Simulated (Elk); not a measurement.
## BaFeO3: moments or none

Wanted: the moments of BaFeO3 and the energy gained by spin polarisation.

Calculated with Elk 11.2.3 (patched build); PBE with U = 4.50 eV on Fe d; all-electron APW+lo, Dirac cores, scalar-relativistic bands.

The database entry behind the starting cell differs from later determinations by our own check (an axis about 1.3 % long against later determinations), so it need not match the best structure at ambient conditions.

## Step 1: Starting point

It takes space group Pm-3m (No. 221, cubic). Conventional cell: a = 4.020 Å, b = 4.020 Å, c = 4.020 Å, α = 90.00°, β = 90.00°, γ = 90.00°. Nearest to Ba lie 12 O at 2.84 Å. Nearest to Fe lie 6 O at 2.01 Å. Nearest to O lie 2 Fe at 2.01 Å and 4 Ba at 2.84 Å. Farther neighbours and most contacts between anions are not listed.

## Step 2: Start 1: ferro +

Parallel moments need no larger cell; this start tests for a ferromagnetic state only. A Hubbard term is added for the open shell, at a value in common use.

Moments are seeded by fields in the spheres (the last three columns under atoms), set against the wanted direction and reduced each loop.

The input, elk.in:

```
tasks
  0
  33
  73

xctype
  20

rgkmax
  7.0

nempty
  12

swidth
  0.003675

reducebf
  0.6

epsengy
  1e-05

maxscl
  100

lmaxi
  3

spinpol
  .true.

sppath
  './'

avec
  7.59669902100 0.00000000000 0.00000000000
  0.00000000000 7.59669902100 0.00000000000
  0.00000000000 0.00000000000 7.59669902100

atoms
  3
  'Ba.in'
  1
  0.0000000000 0.0000000000 0.0000000000   0.000000 0.000000 0.000000
  'Fe.in'
  1
  0.5000000000 0.5000000000 0.5000000000   0.000000 0.000000 -0.400000
  'O.in'
  3
  0.5000000000 0.5000000000 0.0000000000   0.000000 0.000000 0.000000
  0.0000000000 0.5000000000 0.5000000000   0.000000 0.000000 0.000000
  0.5000000000 0.0000000000 0.5000000000   0.000000 0.000000 0.000000

ngridk
  8 8 8

dft+u
  1 1
  2 2 0.165372 0.000000

plot3d
  0 0 0
  1 0 0
  0 1 0
  0 0 1
  21 21 21
```

On the command line:

```console
$ OMP_NUM_THREADS=8 elk
```

Numbers of over 12 decimals in the logs are rounded to 6 here.

The program printed:

```text
Warning(gndstate): forces or DFT+U at lmaxo under 8 : 6
  [figures from our tests cut]: type lmaxo 8 and lmaxapw 10

--- INFO.OUT ---
┌─────────────────────────┐
│ Elk code version 11.2.3 │
└─────────────────────────┘

All units are atomic (Hartree, Bohr, etc.)

┌─────────────────────────────────────────────────┐
│ Ground-state run starting from atomic densities │
└─────────────────────────────────────────────────┘

Lattice vectors :
   7.596699021       0.000000000       0.000000000
   0.000000000       7.596699021       0.000000000
   0.000000000       0.000000000       7.596699021

Reciprocal lattice vectors :
  0.8270941484       0.000000000       0.000000000
   0.000000000      0.8270941484       0.000000000
   0.000000000       0.000000000      0.8270941484

Unit cell volume      :    438.4042548
Brillouin zone volume :   0.5658024774

Muffin-tin inner radius fraction :   0.1000000000E-01

Nuclei treated as point charges

Species : 1 (Ba)
 parameters loaded from : Ba.in
 name : barium
 nuclear charge    :   -56.00000000
 electronic charge :    56.00000000
 atomic mass :    250331.8071
 muffin-tin radius :    2.800000000
 number of radial points in muffin-tin :   1393
 inner part over the whole radius :   0.9950032293E-02
 number on inner part of muffin-tin    :    996
 approximate nuclear radius :   0.9171481901E-04
 number of mesh points to nuclear radius :    504
 atomic positions (lattice), magnetic fields (Cartesian) :
  1 :   0.00000000  0.00000000  0.00000000    0.00000000  0.00000000  0.00000000

Species : 2 (Fe)
 parameters loaded from : Fe.in
 name : iron
 nuclear charge    :   -26.00000000
 electronic charge :    26.00000000
 atomic mass :    101799.2075
 muffin-tin radius :    2.141914006
 number of radial points in muffin-tin :    993
 inner part over the whole radius :   0.9919286542E-02
 number on inner part of muffin-tin    :    698
 approximate nuclear radius :   0.7160107270E-04
 number of mesh points to nuclear radius :    334
 atomic positions (lattice), magnetic fields (Cartesian) :
  1 :   0.50000000  0.50000000  0.50000000    0.00000000  0.00000000 -0.40000000

Species : 3 (O)
 parameters loaded from : O.in
 name : oxygen
 nuclear charge    :   -8.000000000
 electronic charge :    8.000000000
 atomic mass :    29165.12205
 muffin-tin radius :    1.606435505
 number of radial points in muffin-tin :    593
 inner part over the whole radius :   0.9821042156E-02
 number on inner part of muffin-tin    :    406
 approximate nuclear radius :   0.5115538663E-04
 number of mesh points to nuclear radius :    174
 atomic positions (lattice), magnetic fields (Cartesian) :
  1 :   0.50000000  0.50000000  0.00000000    0.00000000  0.00000000  0.00000000
  2 :   0.00000000  0.50000000  0.50000000    0.00000000  0.00000000  0.00000000
  3 :   0.50000000  0.00000000  0.50000000    0.00000000  0.00000000  0.00000000

Total number of atoms per unit cell :    5
Total muffin-tin volume :    185.2095994
 ratio of muffin-tin to unit cell volume :   0.4224630518

Spin treatment :
 spin-polarised
 global magnetic field (Cartesian) :    0.000000000       0.000000000       0.000000000
 collinear magnetisation in z-direction

Number of Bravais lattice symmetries :   48
Number of crystal symmetries         :   48
Crystal has inversion symmetry
Real symmetric eigensolver will be used

k-point grid :      8     8     8
k-point offset :    0.000000000       0.000000000       0.000000000
k-point set is reduced with full crystal symmetry group
Total number of k-points :       35

Muffin-tin radius times maximum |G+k| :    7.000000000
 using average radius
Maximum |G+k| for APW functions       :    3.585617181
Maximum (1/2)|G+k|²                   :    6.428325284
Maximum |G| for potential and density :    12.00000000
Constant for pseudocharge density :    8
 order of it for each species :   15  15  15
 order of it for pair densities of each species (exact exchange by exxq0 0: 15) :   15  12   5
Radial integration step length :    1

G-vector grid sizes :     30    30    30
Number of G-vectors :    12893

Maximum angular momentum used for
 APW functions            :    8
 outer part of muffin-tin :    6
 inner part of muffin-tin :    3

Total nuclear charge    :   -106.0000000
Total core charge       :    52.00000000
Total valence charge    :    54.00000000
Total excess charge     :    0.000000000
Total electronic charge :    106.0000000

Effective Wigner radius, rₛ :   0.9957724243

Number of empty states         :     60
Total number of valence states :    176
Total number of core states    :     52

Third-order local-orbitals added for an l without core states : T
Total number of local-orbitals :     65

Exchange-correlation functional :     20     0     0
 Perdew-Burke-Ernzerhof, Phys. Rev. Lett. 77, 3865 (1996)
 gradient requirement :    1
 generalised gradient approximation (GGA)

DFT+U calculation
 fully localised limit (FLL)
 see Phys. Rev. B 52, R5467 (1995)
 species : 2 (Fe), l = 2, U =   0.16537200, J =   0.00000000

Smearing type :    3
 Fermi-Dirac
Smearing width :   0.3675000000E-02
Effective electronic temperature (K) :    1160.473216

Mixing type :    3
 Broyden mixing, J. Phys. A: Math. Gen. 17, L317 (1984)

Kohn-Sham potential initialised from atomic data

┌──────────────────────────────┐
│ Self-consistent loop started │
└──────────────────────────────┘

┌─────────────────┐
│ Loop number : 1 │
└─────────────────┘

Energies :
 Fermi                       :     0.144488
 sum of occupied eigenvalues :     -5867.5857962135
 electron kinetic            :      10197.273055438
 core electron kinetic       :      9748.5345414961
 Coulomb                     :     -19556.087594041
 Coulomb potential           :     -15703.196388811
 nuclear-nuclear             :     -1027.0915150280
 electron-nuclear            :     -21375.624064898
 Hartree                     :      2846.6279858851
 Madelung                    :     -11704.489399635
 xc potential                :     -361.47397380704
 xc effective B-field        :    -0.280686
 external B-field            :      0.000000
 exchange                    :     -274.71311709197
 correlation                 :     -5.050374
 DFT+U                       :     0.273693
 electron entropic           :    -0.11104204826993E-02
 total energy                :     -9638.3054471636
 (external B-field energy excluded from total)

Density of states at Fermi energy :    22.90981731
 (states/Hartree/unit cell)

Estimated indirect band gap :   0.4988254094E-02
 from k-point 4 to k-point 5
Estimated direct band gap   :   0.8423235833E-02
 at k-point 4

Charges :
 core                        :    52.00000000
[...]
atom 3                    :   0.4994234770E-01
 total in muffin-tins        :    3.733104325
 total moment                :    3.948993833

┌─────────────────┐
│ Loop number : 2 │
└─────────────────┘

Energies :
 Fermi                       :     0.129167
 sum of occupied eigenvalues :     -5867.7903615823
 electron kinetic            :      10194.206995017
 core electron kinetic       :      9746.4733343214
 Coulomb                     :     -19556.567445788
 Coulomb potential           :     -15703.052382251
 nuclear-nuclear             :     -1027.0915150280
 electron-nuclear            :     -21376.721979481
 Hartree                     :      2847.2460487217
 Madelung                    :     -11705.041254662
 xc potential                :     -358.63569858906
 xc effective B-field        :    -0.313687
 external B-field            :      0.000000
 exchange                    :     -274.77706042956
 correlation                 :     -5.048412
 DFT+U                       :     0.284396
 electron entropic           :    -0.79675696250984E-03
 total energy                :     -9641.9023237545
 (external B-field energy excluded from total)

Density of states at Fermi energy :    18.14069606
 (states/Hartree/unit cell)

Estimated indirect band gap :   0.5273752594E-02
 from k-point 4 to k-point 5
Estimated direct band gap   :   0.2770795788E-01
 at k-point 20

Charges :
 core                        :    52.00000000
 valence                     :    54.00000000
 interstitial                :    6.597982738
 muffin-tins (core leakage)
  species : 1 (Ba)
   atom 1                    :    53.61873794     (  0.5188756482E-05)
  species : 2 (Fe)
   atom 1                    :    22.86929706     ( -0.2192822652E-06)
  species : 3 (O)
   atom 1                    :    7.637994088     ( -0.1718993383E-06)
   atom 2                    :    7.637994088     ( -0.1718993383E-06)
   atom 3                    :    7.637994088     ( -0.1718993383E-06)
 total in muffin-tins        :    99.40201726
 total calculated charge     :    105.9995418
 total charge                :    106.0000000
 error                       :   0.4581681278E-03

Moments :
 interstitial                :   0.1842510519
 muffin-tins
  species : 1 (Ba)
   atom 1                    :   0.3915051102E-02
  species : 2 (Fe)
   atom 1                    :    3.781275660
  species : 3 (O)
   atom 1                    :   0.1016811862E-01
   atom 2                    :   0.1016811862E-01
   atom 3                    :   0.1016811862E-01
 total in muffin-tins        :    3.815695067
 total moment                :    3.999946119

RMS change in Kohn-Sham potential (target) :    2.709022659     (  0.1000000000E-05)
Absolute change in total energy (target)   :    3.596876591     (  0.1000000000E-04)

[... loops 3 to 24 left out ...]

┌──────────────────┐
│ Loop number : 25 │
└──────────────────┘

Energies :
 Fermi                       :     0.236952
 sum of occupied eigenvalues :     -5853.9809710081
 electron kinetic            :      10203.376934289
 core electron kinetic       :      9748.0219728330
 Coulomb                     :     -19561.741762900
 Coulomb potential           :     -15692.669354027
 nuclear-nuclear             :     -1027.0915150280
 electron-nuclear            :     -21397.101483803
 Hartree                     :      2862.4512359307
 Madelung                    :     -11715.407085887
 xc potential                :     -364.35929426934
 xc effective B-field        :    -0.329258
 external B-field            :      0.000000
 exchange                    :     -274.88839299959
 correlation                 :     -5.072150
 DFT+U                       :     0.371432
 electron entropic           :    -0.23873893660300E-02
 total energy                :     -9637.9563268658
 (external B-field energy excluded from total)

Density of states at Fermi energy :    52.29071448
 (states/Hartree/unit cell)

Estimated indirect band gap :   0.7425994037E-03
 from k-point 27 to k-point 15
Estimated direct band gap   :   0.2809385328E-02
 at k-point 31

Charges :
 core                        :    52.00000000
 valence                     :    54.00000000
 interstitial                :    6.833045572
 muffin-tins (core leakage)
  species : 1 (Ba)
   atom 1                    :    53.77059911     (  0.5081636679E-05)
  species : 2 (Fe)
   atom 1                    :    24.05515032     ( -0.2192832351E-06)
  species : 3 (O)
   atom 1                    :    7.113734998     ( -0.1693283274E-06)
   atom 2                    :    7.113734998     ( -0.1693283274E-06)
   atom 3                    :    7.113734998     ( -0.1693283274E-06)
 total in muffin-tins        :    99.16695443
 total calculated charge     :    105.9996942
 total charge                :    106.0000000
 error                       :   0.3058299750E-03

Moments :
 interstitial                :   0.1187801993
 muffin-tins
  species : 1 (Ba)
   atom 1                    :   0.7519956709E-02
  species : 2 (Fe)
   atom 1                    :    3.916333223
  species : 3 (O)
   atom 1                    :   0.6280245635E-01
   atom 2                    :   0.6280245635E-01
   atom 3                    :   0.6280245635E-01
 total in muffin-tins        :    4.112260549
 total moment                :    4.231040748

RMS change in Kohn-Sham potential (target) :   0.2258891452E-06 (  0.1000000000E-05)
Absolute change in total energy (target)   :   0.7935273970E-05 (  0.1000000000E-04)

Convergence targets achieved

┌──────────────────┐
│ Loop number : 26 │
└──────────────────┘

Energies :
 Fermi                       :     0.236952
 sum of occupied eigenvalues :     -5853.9809729671
 electron kinetic            :      10203.376936428
 core electron kinetic       :      9748.0219705044
 Coulomb                     :     -19561.741768858
 Coulomb potential           :     -15692.669348258
 nuclear-nuclear             :     -1027.0915150280
 electron-nuclear            :     -21397.101501473
 Hartree                     :      2862.4512476431
 Madelung                    :     -11715.407094729
 xc potential                :     -364.35930297669
 xc effective B-field        :    -0.329258
 external B-field            :      0.000000
 exchange                    :     -274.88839385119
 correlation                 :     -5.072150
 DFT+U                       :     0.371432
 electron entropic           :    -0.23873984977792E-02
 total energy                :     -9637.9563313560
 (external B-field energy excluded from total)

Density of states at Fermi energy :    52.29094369
 (states/Hartree/unit cell)

Estimated indirect band gap :   0.7427665582E-03
 from k-point 27 to k-point 15
Estimated direct band gap   :   0.2809607239E-02
 at k-point 31

Charges :
 core                        :    52.00000000
 valence                     :    54.00000000
 interstitial                :    6.833045426
 muffin-tins (core leakage)
  species : 1 (Ba)
   atom 1                    :    53.77059900     (  0.5081637511E-05)
  species : 2 (Fe)
   atom 1                    :    24.05515095     ( -0.2192832316E-06)
  species : 3 (O)
   atom 1                    :    7.113734874     ( -0.1693276852E-06)
   atom 2                    :    7.113734874     ( -0.1693276852E-06)
   atom 3                    :    7.113734874     ( -0.1693276852E-06)
 total in muffin-tins        :    99.16695457
 total calculated charge     :    105.9996942
 total charge                :    106.0000000
 error                       :   0.3058302256E-03

Moments :
 interstitial                :   0.1187798173
 muffin-tins
  species : 1 (Ba)
   atom 1                    :   0.7519856960E-02
  species : 2 (Fe)
   atom 1                    :    3.916335768
  species : 3 (O)
   atom 1                    :   0.6280308399E-01
   atom 2                    :   0.6280308399E-01
   atom 3                    :   0.6280308399E-01
 total in muffin-tins        :    4.112264877
 total moment                :    4.231044694

┌──────────────────────────────┐
│ Self-consistent loop stopped │
└──────────────────────────────┘

Warning : forces or DFT+U at lmaxo under 8 : 6

Wrote STATE.OUT
```

The job ended after 3.1 min (8 threads of Arm Neoverse V2, shared host; peak memory 0.91 GiB; 19 min of CPU time).

Spin moment in the muffin-tin sphere by atom:

| atom | spin moment in the muffin-tin sphere (μB) |
| --- | --- |
| Ba1 | 0.01 |
| Fe2 | 3.92 |
| O3 | 0.06 |
| O4 | 0.06 |
| O5 | 0.06 |

This step gave:

| Property | Result |
| --- | --- |
| density of states at the Fermi level | 1.922 states/eV/cell |
| moment between the spheres | 0.1188 μB |
| magnetization | 4.231 μB |
| final state | ferromagnetic |

After 26 cycles the largest moment stands at 3.92 μB.

(Part 1 of 2 ends here.)

[Logs and program files are shortened in this print: banners, set-up blocks, solver, clock and traceback lines can be left out without a mark of their own.]

[Logs are printed without paths, hosts, clocks, repeated set-up lines and the standing remarks that a program may print on its own settings, such as how far it seeks lower states.]

[Hosts, paths, dates, database ids (printed as entryN), source tags and the programs' standing remarks are cut or masked in the printed files.]

[Where a cell is said to come from a database of computed structures, the database is the Materials Project.]
